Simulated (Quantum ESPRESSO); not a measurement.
## How the form of the Hubbard term moves the magnetism of GdIn

Aim: see how far moments and order energies of GdIn move with the form of the Hubbard term, and what each rung costs.

Method: PBE with U = 6 eV on Gd f (atomic projectors); plane waves with SSSP 1.3 efficiency PBE potentials, no spin-orbit coupling (settings of the first rung), in Quantum ESPRESSO 7.5.

## Step 1: The starting structure

Symmetry: Pm-3m, No. 221, cubic system. Conventional cell: a = 3.830 Å, b = 3.830 Å, c = 3.830 Å, α = 90.00°, β = 90.00°, γ = 90.00°. Nearest to Gd lie 8 In at 3.32 Å. In has 8 Gd at 3.32 Å nearest. Farther neighbours are not listed.

The cell comes from the Crystallography Open Database.

## Step 2: Rung 1, start ferro +

The input, pw.in:

```
&CONTROL
  calculation = 'scf'
  prefix = 'pwscf'
  outdir = './tmp'
  pseudo_dir = './pseudo'
  disk_io = 'nowf'
  tprnfor = .true.
  tstress = .true.
/
&SYSTEM
  ibrav = 0
  celldm(1) = 8
  nat = 2
  ntyp = 2
  ecutwfc = 50
  ecutrho = 400
  nbnd = 26
  occupations = 'smearing'
  smearing = 'fd'
  degauss = 0.00734986
  nspin = 2
  starting_magnetization(1) = 0.3889
  starting_magnetization(2) = 0
/
&ELECTRONS
  conv_thr = 4d-09
  electron_maxstep = 150
  mixing_beta = 0.3
/
ATOMIC_SPECIES
Gd    157.2500 Gd.paw.z_18.atompaw.wentzcovitch.v1.2.upf
In    114.8180 In.pbe-dn-rrkjus_psl.0.2.2.UPF
CELL_PARAMETERS alat
   0.9047063821646    0.0000000000000    0.0000000000000
   0.0000000000000    0.9047063821646    0.0000000000000
   0.0000000000000    0.0000000000000    0.9047063821646
ATOMIC_POSITIONS crystal
Gd      0.0000000000    0.0000000000    0.0000000000
In      0.5000000000    0.5000000000    0.5000000000
K_POINTS automatic
8 8 8 0 0 0
HUBBARD {atomic}
U Gd-4f 6.0000
```

The run is started by

```console
> OMP_NUM_THREADS=1 mpirun -n 4 pw.x -nk 4 -in pw.in > pw.out
```

The program printed:

```text
Program PWSCF v.7.5 starts

     file Gd.paw.z_18.atompaw.wentzcovitch.v1.2.upf: wavefunction(s)  6S 0P 5D 0D 4F 0F renormalized
     file In.pbe-dn-rrkjus_psl.0.2.2.UPF: wavefunction(s)  5S renormalized
     Message from routine setup:
     using ibrav=0 with symmetry is DISCOURAGED, use correct ibrav instead

     K-points division:     npool     =       4
     Subspace diagonalization in iterative solution of the eigenvalue problem:

     bravais-lattice index     =            0
     lattice parameter (alat)  =       8.0000  a.u.
     unit-cell volume          =     379.1342 (a.u.)^3
     number of atoms/cell      =            2
     number of atomic types    =            2
     number of electrons       =        31.00
     number of Kohn-Sham states=           26
     kinetic-energy cutoff     =      50.0000  Ry
     charge density cutoff     =     400.0000  Ry
     scf convergence threshold =      4.0E-09
     mixing beta               =       0.3000
     number of iterations used =            8  plain     mixing
     Exchange-correlation= PBE
                           (   1   4   3   4   0   0   0)
     Hubbard projectors: atomic
     Hubbard parameters of DFT+U (Dudarev formulation) in eV:
     U(Gd-4f) =  6.0000

     Internal variables: lda_plus_u =T, lda_plus_u_kind = 0

     Internal variables: orbital_resolved =F, hub_pot_fix =F, apply_U = F

     celldm(1)=   8.000000  celldm(2)=   0.000000  celldm(3)=   0.000000
     celldm(4)=   0.000000  celldm(5)=   0.000000  celldm(6)=   0.000000

     crystal axes: (cart. coord. in units of alat)
               a(1) = (   0.904706   0.000000   0.000000 )
               a(2) = (   0.000000   0.904706   0.000000 )
               a(3) = (   0.000000   0.000000   0.904706 )

     reciprocal axes: (cart. coord. in units 2 pi/alat)
               b(1) = (  1.105331  0.000000  0.000000 )
               b(2) = (  0.000000  1.105331  0.000000 )
               b(3) = (  0.000000  0.000000  1.105331 )

     PseudoPot. # 1 for Gd read from file:
     Gd.paw.z_18.atompaw.wentzcovitch.v1.2.upf
     Pseudo is Projector augmented-wave + core cor, Zval = 18.0

     PseudoPot. # 2 for In read from file:
     In.pbe-dn-rrkjus_psl.0.2.2.UPF
     Pseudo is Ultrasoft + core correction, Zval = 13.0

     atomic species   valence    mass     pseudopotential
     Gd               18.00   157.25000     Gd( 1.00)
     In               13.00   114.81800     In( 1.00)

     Starting magnetic structure
     atomic species   magnetization
     Gd              0.389
     In              0.000

     48 Sym. Ops., with inversion, found

   Cartesian axes

     site n.     atom                  positions (alat units)
         1        Gd     tau(   1) = (   0.0000000   0.0000000   0.0000000  )
         2        In     tau(   2) = (   0.4523532   0.4523532   0.4523532  )

     number of k points=    35  Fermi-Dirac smearing, width (Ry)=  0.0073
                       cart. coord. in units 2pi/alat
        k(    1) = (   0.0000000   0.0000000   0.0000000), wk =   0.0019531
        k(    2) = (   0.0000000   0.0000000   0.1381664), wk =   0.0117188
        k(    3) = (   0.0000000   0.0000000   0.2763327), wk =   0.0117188
        k(    4) = (   0.0000000   0.0000000   0.4144991), wk =   0.0117188
        k(    5) = (   0.0000000   0.0000000  -0.5526655), wk =   0.0058594
        [... 30 further k-points ...]

     Dense  grid:    51219 G-vectors     FFT dimensions: (  48,  48,  48)

     Smooth grid:    18037 G-vectors     FFT dimensions: (  36,  36,  36)

     Generating pointlists ...
     new r_m :   0.3232 (alat units)  2.5855 (a.u.) for type    1
     new r_m :   0.3232 (alat units)  2.5855 (a.u.) for type    2

     Initial potential from superposition of free atoms

     starting charge      30.9911, renormalised to      31.0000

     STARTING HUBBARD OCCUPATIONS:

     =================== HUBBARD OCCUPATIONS ===================
     ------------------------ ATOM    1 ------------------------
     Tr[ns(  1)] (up, down, total) =   7.00000  0.00000  7.00000
     Atomic magnetic moment for atom   1 =   7.00000
     [... lines left out ...]
     Number of occupied Hubbard levels =    7.0000

     Atomic wfc used for Hubbard projectors are NOT orthogonalized

     Starting wfcs are   41 randomized atomic wfcs
     Checking if some PAW data can be deallocated...

     Self-consistent Calculation

     iteration #  1     ecut=    50.00 Ry     beta= 0.30
     Davidson diagonalization with overlap
     ethr =  1.00E-02,  avg # of iterations =  3.6

     =================== HUBBARD OCCUPATIONS ===================
     ------------------------ ATOM    1 ------------------------
     Tr[ns(  1)] (up, down, total) =   7.01003  0.02131  7.03135
     Atomic magnetic moment for atom   1 =   6.98872
     [... lines left out ...]
     Number of occupied Hubbard levels =    7.0313

     Threshold (ethr) on eigenvalues was too large:
     Diagonalizing with lowered threshold

     Davidson diagonalization with overlap
     ethr =  8.14E-04,  avg # of iterations =  1.8

     total energy              =    -828.77885628 Ry
     estimated scf accuracy    <       0.25522601 Ry

     total magnetization       =     7.87 Bohr mag/cell
     absolute magnetization    =     7.91 Bohr mag/cell

     iteration #  2     ecut=    50.00 Ry     beta= 0.30
     Davidson diagonalization with overlap
     ethr =  8.23E-04,  avg # of iterations =  2.1

     total energy              =    -828.89663375 Ry
     estimated scf accuracy    <       0.12760906 Ry

     total magnetization       =     7.75 Bohr mag/cell
     absolute magnetization    =     7.81 Bohr mag/cell

     [... further iterations left out ...]

     iteration # 12     ecut=    50.00 Ry     beta= 0.30
     Davidson diagonalization with overlap
     ethr =  8.24E-11,  avg # of iterations =  4.2

     total energy              =    -828.90642168 Ry
     estimated scf accuracy    <       0.00000001 Ry

     total magnetization       =     7.39 Bohr mag/cell
     absolute magnetization    =     7.49 Bohr mag/cell

     iteration # 13     ecut=    50.00 Ry     beta= 0.30
     Davidson diagonalization with overlap
     ethr =  4.80E-11,  avg # of iterations =  3.0

     Magnetic moment per site  (integrated on atomic sphere of radius R)
     atom   1 (R=0.323)  charge= 16.0169  magn=  7.2448
     atom   2 (R=0.323)  charge= 11.9546  magn= -0.0385

     End of self-consistent calculation

     =================== HUBBARD OCCUPATIONS ===================
     ------------------------ ATOM    1 ------------------------
     Tr[ns(  1)] (up, down, total) =   7.01099  0.01588  7.02688
     Atomic magnetic moment for atom   1 =   6.99511
     [... lines left out ...]
     Number of occupied Hubbard levels =    7.0269

     [... lines left out ...]
     the Fermi energy is    12.1489 ev

!    total energy              =    -828.90642170 Ry
     estimated scf accuracy    <          9.8E-10 Ry
     smearing contrib. (-TS)   =      -0.00340667 Ry
     internal energy E=F+TS    =    -828.90301503 Ry

     The total energy is F=E-TS. E is the sum of the following terms:
     one-electron contribution =    -141.98429506 Ry
     hartree contribution      =      95.02515764 Ry
     xc contribution           =     -71.25306771 Ry
     ewald contribution        =    -245.12009177 Ry
     Hubbard energy            =       0.00106427 Ry
     one-center paw contrib.   =    -465.57178239 Ry

     total magnetization       =     7.39 Bohr mag/cell
     absolute magnetization    =     7.49 Bohr mag/cell

     convergence has been achieved in  13 iterations

     Forces acting on atoms (cartesian axes, Ry/au):

     atom    1 type  1   force =     0.00000000    0.00000000    0.00000000
     atom    2 type  2   force =     0.00000000    0.00000000    0.00000000

     Total force =     0.000000     Total SCF correction =     0.000000

     Computing stress (Cartesian axis) and pressure

          total   stress  (Ry/bohr**3)                   (kbar)     P=        0.24
   0.00000162   0.00000000   0.00000000            0.24        0.00        0.00
   0.00000000   0.00000162   0.00000000            0.00        0.24        0.00
   0.00000000   0.00000000   0.00000162            0.00        0.00        0.24

=------------------------------------------------------------------------------=
   JOB DONE.
=------------------------------------------------------------------------------=
```

Wall time 34 s (4 MPI ranks of Intel Xeon Platinum 8488C (Sapphire Rapids), shared host); peak memory 0.88 GiB; 2.3 min of CPU time.

Spin moment in the atom's sphere by atom:

| atom | spin moment in the atom's sphere (μB) |
| --- | --- |
| Gd1 | 7.24 |
| In2 | -0.04 |

Numbers from this step:

```
magnetization : 7.387 μB
final state   : ferromagnetic
```

## Step 3: Rung 1, start antiferro q=(1/2,1/2,1/2) +-

The wavevector q is in fractions of the reciprocal vectors of the crystal's primitive cell, as the cells of these inputs are built from it; moments change sign between cells as cos(2π q·R).

The input, pw.in:

```
&CONTROL
  calculation = 'scf'
  prefix = 'pwscf'
  outdir = './tmp'
  pseudo_dir = './pseudo'
  disk_io = 'nowf'
  tprnfor = .true.
  tstress = .true.
/
&SYSTEM
  ibrav = 0
  celldm(1) = 8
  nat = 4
  ntyp = 3
  ecutwfc = 50
  ecutrho = 400
  nbnd = 41
  occupations = 'smearing'
  smearing = 'fd'
  degauss = 0.00734986
  nspin = 2
  starting_magnetization(1) = 0.3889
  starting_magnetization(2) = -0.3889
  starting_magnetization(3) = 0
/
&ELECTRONS
  conv_thr = 8d-09
  electron_maxstep = 150
  mixing_beta = 0.3
/
ATOMIC_SPECIES
Gd1   157.2500 Gd.paw.z_18.atompaw.wentzcovitch.v1.2.upf
Gd2   157.2500 Gd.paw.z_18.atompaw.wentzcovitch.v1.2.upf
In    114.8180 In.pbe-dn-rrkjus_psl.0.2.2.UPF
CELL_PARAMETERS alat
   1.8094127643292    0.0000000000000    0.0000000000000
   0.9047063821646    0.9047063821646    0.0000000000000
   0.9047063821646    0.0000000000000    0.9047063821646
ATOMIC_POSITIONS crystal
Gd1     0.0000000000    0.0000000000    0.0000000000
Gd2     0.5000000000    0.0000000000    0.0000000000
In      0.7500000000    0.5000000000    0.5000000000
In      0.2500000000    0.5000000000    0.5000000000
K_POINTS automatic
4 8 8 0 0 0
HUBBARD {atomic}
U Gd1-4f 6.0000
U Gd2-4f 6.0000
```

The program printed:

```text
     [... lines left out ...]
Program PWSCF v.7.5 starts
     [... lines left out ...]
     number of atoms/cell      =            4
     [... lines left out ...]
     number of electrons       =        62.00
     number of Kohn-Sham states=           41
     kinetic-energy cutoff     =      50.0000  Ry
     charge density cutoff     =     400.0000  Ry
     scf convergence threshold =      8.0E-09
     [... lines left out ...]
     48 Sym. Ops., with inversion, found
     [... lines left out ...]
     number of k points=    19  Fermi-Dirac smearing, width (Ry)=  0.0073
     [... lines left out ...]
     iteration # 12     ecut=    50.00 Ry     beta= 0.30
     [... lines left out ...]
     Magnetic moment per site  (integrated on atomic sphere of radius R)
     atom   1 (R=0.323)  charge= 16.0152  magn=  7.1836
     atom   2 (R=0.323)  charge= 16.0151  magn= -7.1836
     atom   3 (R=0.323)  charge= 11.9539  magn=  0.0000
     atom   4 (R=0.323)  charge= 11.9539  magn=  0.0000
     [... lines left out ...]
     Tr[ns(  1)] (up, down, total) =   7.01100  0.01510  7.02610
     [... lines left out ...]
     Tr[ns(  2)] (up, down, total) =   0.01510  7.01100  7.02610
     [... lines left out ...]
     the Fermi energy is    12.1089 ev
!    total energy              =   -1657.81094206 Ry
     estimated scf accuracy    <          1.9E-09 Ry
     smearing contrib. (-TS)   =      -0.00557360 Ry
     [... lines left out ...]
     total magnetization       =    -0.00 Bohr mag/cell
     absolute magnetization    =    14.68 Bohr mag/cell
     convergence has been achieved in  12 iterations
     [... lines left out ...]
     Total force =     0.000000     Total SCF correction =     0.000000
     [... lines left out ...]
          total   stress  (Ry/bohr**3)                   (kbar)     P=       -1.16
     [... lines left out ...]
```

The job ended after 1.9 min (4 MPI ranks; peak memory 1.7 GiB).

Spin moment in the atom's sphere by atom:

| atom | spin moment in the atom's sphere (μB) |
| --- | --- |
| Gd1 | 7.18 |
| Gd2 | -7.18 |
| In3 | 0.00 |
| In4 | 0.00 |

This step gave:

- magnetization: 0 μB
- final state: antiferromagnetic

## Step 4: Rung 2, start ferro +

The input, pw.in:

```
&CONTROL
  calculation = 'scf'
  prefix = 'pwscf'
  outdir = './tmp'
  pseudo_dir = './pseudo'
  disk_io = 'nowf'
/
&SYSTEM
  ibrav = 0
  celldm(1) = 8
  nat = 2
  ntyp = 2
  ecutwfc = 50
  ecutrho = 400
  nbnd = 26
  occupations = 'smearing'
  smearing = 'fd'
  degauss = 0.00734986
  nspin = 2
  starting_magnetization(1) = 0.3889
  starting_magnetization(2) = 0
/
&ELECTRONS
  conv_thr = 4d-09
  electron_maxstep = 150
  mixing_beta = 0.3
/
ATOMIC_SPECIES
Gd    157.2500 Gd.paw.z_18.atompaw.wentzcovitch.v1.2.upf
In    114.8180 In.pbe-dn-rrkjus_psl.0.2.2.UPF
CELL_PARAMETERS alat
   0.9047063821646    0.0000000000000    0.0000000000000
   0.0000000000000    0.9047063821646    0.0000000000000
   0.0000000000000    0.0000000000000    0.9047063821646
ATOMIC_POSITIONS crystal
Gd      0.0000000000    0.0000000000    0.0000000000
In      0.5000000000    0.5000000000    0.5000000000
K_POINTS automatic
8 8 8 0 0 0
HUBBARD {norm-atomic}
U Gd-4f 6.0000
```

The program printed:

```text
     [... lines left out ...]
Program PWSCF v.7.5 starts
     [... lines left out ...]
     number of atoms/cell      =            2
     [... lines left out ...]
     number of electrons       =        31.00
     number of Kohn-Sham states=           26
     kinetic-energy cutoff     =      50.0000  Ry
     charge density cutoff     =     400.0000  Ry
     scf convergence threshold =      4.0E-09
     [... lines left out ...]
     48 Sym. Ops., with inversion, found
     [... lines left out ...]
     number of k points=    35  Fermi-Dirac smearing, width (Ry)=  0.0073
     [... lines left out ...]
     iteration # 13     ecut=    50.00 Ry     beta= 0.30
     [... lines left out ...]
     Magnetic moment per site  (integrated on atomic sphere of radius R)
     atom   1 (R=0.323)  charge= 16.0169  magn=  7.2448
     atom   2 (R=0.323)  charge= 11.9546  magn= -0.0385
     [... lines left out ...]
     Tr[ns(  1)] (up, down, total) =   6.99863  0.01589  7.01452
     [... lines left out ...]
     the Fermi energy is    12.1489 ev
!    total energy              =    -828.90369645 Ry
     estimated scf accuracy    <          5.8E-10 Ry
     smearing contrib. (-TS)   =      -0.00340636 Ry
     [... lines left out ...]
     total magnetization       =     7.39 Bohr mag/cell
     absolute magnetization    =     7.49 Bohr mag/cell
     convergence has been achieved in  13 iterations
```

Wall time 34 s (4 MPI ranks); peak memory 0.87 GiB; 2.3 min of CPU time.

This step gave:

| Quantity | Value |
| --- | --- |
| magnetization | 7.387 μB |
| final state | ferromagnetic |
| largest moment | 7.245 μB |

## Step 5: Rung 2, start antiferro q=(1/2,1/2,1/2) +-

The input, pw.in:

```
&CONTROL
  calculation = 'scf'
  prefix = 'pwscf'
  outdir = './tmp'
  pseudo_dir = './pseudo'
  disk_io = 'nowf'
/
&SYSTEM
  ibrav = 0
  celldm(1) = 8
  nat = 4
  ntyp = 3
  ecutwfc = 50
  ecutrho = 400
  nbnd = 41
  occupations = 'smearing'
  smearing = 'fd'
  degauss = 0.00734986
  nspin = 2
  starting_magnetization(1) = 0.3889
  starting_magnetization(2) = -0.3889
  starting_magnetization(3) = 0
/
&ELECTRONS
  conv_thr = 8d-09
  electron_maxstep = 150
  mixing_beta = 0.3
/
ATOMIC_SPECIES
Gd1   157.2500 Gd.paw.z_18.atompaw.wentzcovitch.v1.2.upf
Gd2   157.2500 Gd.paw.z_18.atompaw.wentzcovitch.v1.2.upf
In    114.8180 In.pbe-dn-rrkjus_psl.0.2.2.UPF
CELL_PARAMETERS alat
   1.8094127643292    0.0000000000000    0.0000000000000
   0.9047063821646    0.9047063821646    0.0000000000000
   0.9047063821646    0.0000000000000    0.9047063821646
ATOMIC_POSITIONS crystal
Gd1     0.0000000000    0.0000000000    0.0000000000
Gd2     0.5000000000    0.0000000000    0.0000000000
In      0.7500000000    0.5000000000    0.5000000000
In      0.2500000000    0.5000000000    0.5000000000
K_POINTS automatic
4 8 8 0 0 0
HUBBARD {norm-atomic}
U Gd1-4f 6.0000
U Gd2-4f 6.0000
```

The program printed:

```text
     [... lines left out ...]
Program PWSCF v.7.5 starts
     [... lines left out ...]
     number of atoms/cell      =            4
     [... lines left out ...]
     number of electrons       =        62.00
     number of Kohn-Sham states=           41
     kinetic-energy cutoff     =      50.0000  Ry
     charge density cutoff     =     400.0000  Ry
     scf convergence threshold =      8.0E-09
     [... lines left out ...]
     48 Sym. Ops., with inversion, found
     [... lines left out ...]
     number of k points=    19  Fermi-Dirac smearing, width (Ry)=  0.0073
     [... lines left out ...]
     iteration # 13     ecut=    50.00 Ry     beta= 0.30
     [... lines left out ...]
     Magnetic moment per site  (integrated on atomic sphere of radius R)
     atom   1 (R=0.323)  charge= 16.0151  magn=  7.1835
     atom   2 (R=0.323)  charge= 16.0151  magn= -7.1835
     atom   3 (R=0.323)  charge= 11.9539  magn=  0.0000
     atom   4 (R=0.323)  charge= 11.9539  magn=  0.0000
     [... lines left out ...]
     Tr[ns(  1)] (up, down, total) =   6.99863  0.01512  7.01375
     [... lines left out ...]
     Tr[ns(  2)] (up, down, total) =   0.01511  6.99863  7.01375
     [... lines left out ...]
     the Fermi energy is    12.1089 ev
!    total energy              =   -1657.80549348 Ry
     estimated scf accuracy    <          3.6E-10 Ry
     smearing contrib. (-TS)   =      -0.00557375 Ry
     [... lines left out ...]
     total magnetization       =    -0.00 Bohr mag/cell
     absolute magnetization    =    14.68 Bohr mag/cell
     convergence has been achieved in  13 iterations
```

Run time: 1.8 min. Hardware: 4 MPI ranks; peak memory 1.7 GiB; 7.1 min of CPU time.

Read from the output:

| Quantity | Value |
| --- | --- |
| magnetization | 0 μB |
| final state | antiferromagnetic |
| largest moment | 7.184 μB |

(Continued in part 2 of 3.)

[Logs and program files are shortened in this print: banners, set-up blocks, solver, clock and traceback lines can be left out without a mark of their own.]

[Logs are printed without paths, hosts, clocks, repeated set-up lines and the standing remarks that a program may print on its own settings, such as how far it seeks lower states.]

[Hosts, paths, dates, database ids (printed as entryN), source tags and the programs' standing remarks are cut or masked in the printed files.]

[Where a cell is said to come from a database of computed structures, the database is the Materials Project.]
